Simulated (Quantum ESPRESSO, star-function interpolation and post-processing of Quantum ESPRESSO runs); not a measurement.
# Hole conductivity per relaxation time and mobility in p-type rutile SnO₂

## Problem

Rutile SnO₂ is a transparent conductor that readily takes up electrons and resists being made p-type. A designer considering a transparent junction would like to know how well holes could conduct if a given density of them were free in the valence band. The band structure answers part of this; the relaxation time must come from elsewhere and is chosen here.

The valence-band edge is a single valley at the Γ point, an ellipsoid of revolution about the c axis (z). Its masses were computed in the local-density approximation (LDA), with the cell held at its measured dimensions. Starting structures of one or more of the runs came from the Crystallography Open Database.

| quantity | symbol | value | unit | origin |
| --- | --- | --- | --- | --- |
| temperature | $T$ | 300 | K | chosen condition |
| hole density | $p$ | 3.00×10¹⁸ | cm⁻³ | chosen condition |
| relaxation time | $\tau$ | 10 | fs | chosen condition |
| longitudinal mass of the valence valley at the Γ point | $m_l$ | 1.75 | m₀ | computed [1] |
| transverse mass (twofold) of the valence valley at the Γ point | $m_t$ | 1.26 | m₀ | computed [1] |
| number of equivalent valleys | $g$ | 1 | – | computed [1] |
| mass along the Cartesian x axis (in the basal plane for uniaxial crystals) | $m_x$ | 1.26 | m₀ | computed [1] |
| mass along the Cartesian z axis (the c axis) | $m_z$ | 1.74 | m₀ | computed [1] |
| fundamental gap, direct, from the Γ point to the Γ point (context) | $E_g$ | 1.13 | eV | computed [1] |
| measured gap of the crystal, as context (band gap, experimental value quoted for comparison with calculation) | $E_g^{exp}$ | 3.6 | eV | measured [2] |

[1] Computed: Quantum ESPRESSO 7.5, DFT LDA, scalar-relativistic, plane waves, PseudoDojo norm-conserving pseudopotentials.

[2] Measured: "Remarkably high mobility ultra-thin-film metal-oxide transistor with strongly overlapped orbitals" (2016, PubMed Central 4705631); literature value, sample not specified; literature value quoted without reference in the paper's theory part; sample, method and temperature not stated.

Constants: $m_0$ = 9.1094×10⁻³¹ kg; $e$ = 1.6022×10⁻¹⁹ C.

The masses $m_l$ and $m_z$ describe the same curvature; their difference of 0.01 $m_0$ is numerical.

**(a)** Find which average of the principal masses fixes the direction-averaged conductivity, and compare it with the mass that counts states.

**(b)** Calculate the conductivity per unit relaxation time: its mean, its value across the c axis and its value along it.

**(c)** Find the mean mobility and the corresponding resistivity for the chosen relaxation time.

**(d)** Compare the result of (b) with a full-band calculation and weigh the causes of any difference.

## Solution

### From the Boltzmann equation to an inverse mass

Let $\varepsilon(\mathbf k)$ be the hole energy, counted downwards from the valence-band edge, and $f$ the hole occupation. For a weak field and a constant relaxation time, the linearised Boltzmann equation gives

$$\sigma_{ab}=e^2\tau\int\frac{2\,d^3k}{(2\pi)^3}\,v_a v_b\left(-\frac{\partial f}{\partial\varepsilon}\right),\qquad v_a=\frac1\hbar\frac{\partial\varepsilon}{\partial k_a}.$$

Since $v_b\,\partial f/\partial\varepsilon=\hbar^{-1}\partial f/\partial k_b$, an integration by parts moves the derivative onto the velocity. The boundary terms cancel because the band is periodic:

$$\sigma_{ab}=e^2\tau\int\frac{2\,d^3k}{(2\pi)^3}\,f\,\frac{1}{\hbar^2}\frac{\partial^2\varepsilon}{\partial k_a\partial k_b}.$$

The parabolic approximation enters now. The curvature is taken as constant and leaves the integral, and what remains is the carrier density $n$, here equal to $p$:

$$\frac{\sigma_{ab}}{\tau}=ne^2\left(\frac1m\right)_{ab}.$$

This holds at any degeneracy. With several equivalent valleys the inverse-mass tensors would be averaged; here $g=1$. One third of the trace gives the mean conductivity, so the deciding average is the harmonic mean:

$$\frac1{m_c}=\frac13\left(\frac1{m_l}+\frac2{m_t}\right),\qquad
m_c=\frac{3}{1/1.75+2/1.26}\,m_0=1.39\,m_0.$$

The density of states instead depends on the volume of the energy ellipsoid, and hence on the geometric mean:

$$m_d=(m_lm_t^2)^{1/3}=(1.75\times1.26^2)^{1/3}\,m_0=1.41\,m_0.$$

The two are close because the valley is only moderately anisotropic.

### Conductivity across and along the c axis

For carriers of free-electron mass, with $10^6$ converting cm⁻³ to m⁻³,

$$\frac{ne^2}{m_0}=\frac{3.00\times10^{18}\times10^6\times(1.6022\times10^{-19})^2}{9.1094\times10^{-31}}
=8.454\times10^{16}\ \Omega^{-1}\,\mathrm{m^{-1}\,s^{-1}}.$$

The unit follows from C² kg⁻¹ m⁻³, which is the same as Ω⁻¹ m⁻¹ s⁻¹. Division by the relative masses gives

$$\frac{\bar\sigma}{\tau}=\frac{8.454\times10^{16}}{1.39}=6.08\times10^{16}\ \Omega^{-1}\,\mathrm{m^{-1}\,s^{-1}},$$

$$\frac{\sigma_{xx}}{\tau}=\frac{8.454\times10^{16}}{1.26}=6.71\times10^{16}\ \Omega^{-1}\,\mathrm{m^{-1}\,s^{-1}},$$

$$\frac{\sigma_{zz}}{\tau}=\frac{8.454\times10^{16}}{1.74}=4.86\times10^{16}\ \Omega^{-1}\,\mathrm{m^{-1}\,s^{-1}}.$$

Holes thus conduct better across the c axis than along it, by the factor

$$\frac{\sigma_{xx}}{\sigma_{zz}}=\frac{m_z}{m_x}=\frac{1.74}{1.26}=1.38.$$

### Mobility and resistivity at 10 fs

With $m_cm_0$ written out as $1.39\times9.1094\times10^{-31}\ \mathrm{kg}=1.266\times10^{-30}$ kg, and $10^4$ converting m² to cm²,

$$\mu=\frac{e\tau}{m_c}=\frac{1.602\times10^{-33}}{1.266\times10^{-30}}\times10^4=12.7\ \mathrm{cm^2\,V^{-1}\,s^{-1}}.$$

The resistivity belonging to the mean conductivity, with 100 cm to the metre, is

$$\rho=\frac{100}{6.08\times10^{16}\times10\times10^{-15}}=0.164\ \Omega\,\mathrm{cm}.$$

The mobility is proportional to $\tau$ and the resistivity to $1/\tau$, so both are only as good as that choice.

| step | symbol | value | unit |
| --- | --- | --- | --- |
| conductivity mass | $m_c$ | 1.39 | m₀ |
| density-of-states mass of one valley, for contrast | $m_d$ | 1.41 | m₀ |
| conductivity per relaxation time for a free-electron mass | $ne^2/m_0$ | 8.454×10¹⁶ | 1/(Ω m s) |
| mean conductivity per relaxation time | $\bar\sigma/\tau$ | 6.08×10¹⁶ | 1/(Ω m s) |
| σ_xx/τ | $\sigma_{xx}/\tau$ | 6.71×10¹⁶ | 1/(Ω m s) |
| σ_zz/τ | $\sigma_{zz}/\tau$ | 4.86×10¹⁶ | 1/(Ω m s) |
| anisotropy of the conductivity | $\sigma_{xx}/\sigma_{zz}$ | 1.38 | – |
| mobility at the chosen relaxation time | $\mu$ | 12.7 | cm²/(V s) |
| resistivity at the chosen relaxation time | $\rho$ | 0.164 | Ω cm |

### Comparison with the full bands

The reference solves the same transport equation, again with constant $\tau$, but uses the interpolated LDA bands in place of a parabola. It therefore tests the parabolic step, not the functional or the relaxation time.

| quantity | model | reference value | unit | model less reference |
| --- | --- | --- | --- | --- |
| mean of the diagonal of σ/τ | 6.08×10¹⁶ | 5.45×10¹⁶ (a) | 1/(Ω m s) | +6.30×10¹⁵ (+11.6 %) |
| σ_xx/τ | 6.71×10¹⁶ | 6.02×10¹⁶ (a) | 1/(Ω m s) | +6.90×10¹⁵ (+11.5 %) |
| σ_zz/τ | 4.86×10¹⁶ | 4.30×10¹⁶ (a) | 1/(Ω m s) | +5.60×10¹⁵ (+13.0 %) |
| anisotropy σ_xx/σ_zz | 1.38 | 1.40 (a) | – | −0.020 (−1.4 %) |

(a) Full calculation: star-function interpolation and post-processing of Quantum ESPRESSO runs, DFT LDA, scalar-relativistic, plane waves, PseudoDojo norm-conserving pseudopotentials.

The parabolic mean is 11.6 % too high. This comparison cannot show which mass average is right, since $m_c$ and $m_d$ differ by far less than the miss; the derivation settles that. The anisotropy agrees much better because the errors of the two components have the same sign and nearly the same size, and cancel in the ratio.

Non-parabolicity has the right sign: away from the edge the band flattens and its holes become heavier. Its size can be argued from a cosine band of period $a$, whose inverse mass varies as $\cos ka\approx1-k^2a^2/2$. Thermal holes have $\langle k^2\rangle=mk_BT/\hbar^2$ along each axis, roughly 0.005 Å⁻² here. Periods of 3 to 5 Å, typical of small oxide cells, then lower the conductivity by roughly 2 to 6 %. The miss requires about 10 %, so this estimate falls short. A cosine along each axis ties the flattening to the cell length alone; the real band is not bound in this way and can flatten faster.

That it does so here follows from how the reference changes with temperature. At a fixed hole density a parabola gives the same $\sigma/\tau$ at every temperature, whereas the full-band value falls as the holes grow hotter. Extrapolated from 300 K and above to absolute zero, where the holes gather at the edge, it comes close to the parabolic result. A wrong curvature at the edge would survive in that limit, so the miss is put down to non-parabolicity, essentially as a whole. The mobility and resistivity found in (c) share it: at the same $\tau$ the full bands give 12.7 × 5.45 / 6.08 = 11.4 cm²/(V s) and 0.164 × 6.08 / 5.45 = 0.183 Ω cm. One limit remains. The reference bands were computed on a single 10 × 10 × 16 mesh, whose spacing for such a cell is roughly 0.1 Å⁻¹, and the finer 60 × 60 × 90 grid adds no new band energies; how exactly the interpolation renders the flattening was not tested with a denser first-principles mesh. A second valence band takes up no holes: the calculation puts the next levels at Γ roughly 0.8 eV below the edge, far out of reach of thermal holes at 300 K.

### What the LDA gap does and does not imply

The computed gap is far below the measured value, which is itself quoted without sample, method or temperature. The gap does not enter the formula, because the hole density is prescribed. Nor does its error translate directly into a hole mass: the two band edges at Γ have the same parity, so the momentum operator does not couple them there. The mass still carries an LDA error, and a mass 10 % heavier would lower conductivity and mobility by about 10 %. Spin–orbit coupling is omitted from both calculations; its effect should be modest, since the upper valence states are mainly oxygen 2p.

## Range of validity

**Temperature and doping.** The formula needs holes confined to the parabolic part of one valley. At 300 K the chosen density is well below the effective density of states, roughly 4×10¹⁹ cm⁻³, so thermal energy sets the spread. Even so, the flattening of the band already makes the parabolic conductivity 11.6 % too high, and the excess grows with temperature. Where an error of that size matters, and for hotter or much denser hole gases, the full bands are required. Heavy doping also brings band tails and gap narrowing, while deep acceptors may leave most holes bound; $p$ means free holes, not dopant atoms.

**Scattering and coupling to the lattice.** Band transport requires the level broadening $\hbar/\tau$ to be smaller than $k_BT$, which at 300 K means $\tau$ above roughly 25 fs. The chosen 10 fs fails this test, so the mobility found in (c) is a conversion of $\tau$ into customary units rather than a reliable prediction. In this regime a quantum calculation with broadened states is needed. If holes localise on oxygen through lattice distortion, thermally activated hopping takes over. Even for weaker scattering, $\tau$ depends on energy and direction, so the measured anisotropy need not equal the mass ratio.

**Size.** The mean free path at 10 fs is only roughly 1 nm, but the thermal wavelength is several nanometres. In layers thinner than that, confinement splits the band into subbands and the bulk formula no longer applies.

Measured cost of this study's runs, whether or not they are used above (Quantum ESPRESSO's pw.x, LDA, SnO2, 6 atoms, cutoff 84 Ry), all on 4 MPI ranks of Intel Xeon at 2.70GHz, shared host:

| run | k-mesh | dense mesh | wall time |
| --- | --- | --- | --- |
| SCF | 6×6×8 | – | 57 s |
| states at fixed density | 10×10×16 | 10×10×16 | 1.8 min |
| bands at fixed density | – | – | 61 s |

Each time is that of one step. Some steps read the files of earlier runs, which need not all be listed here.
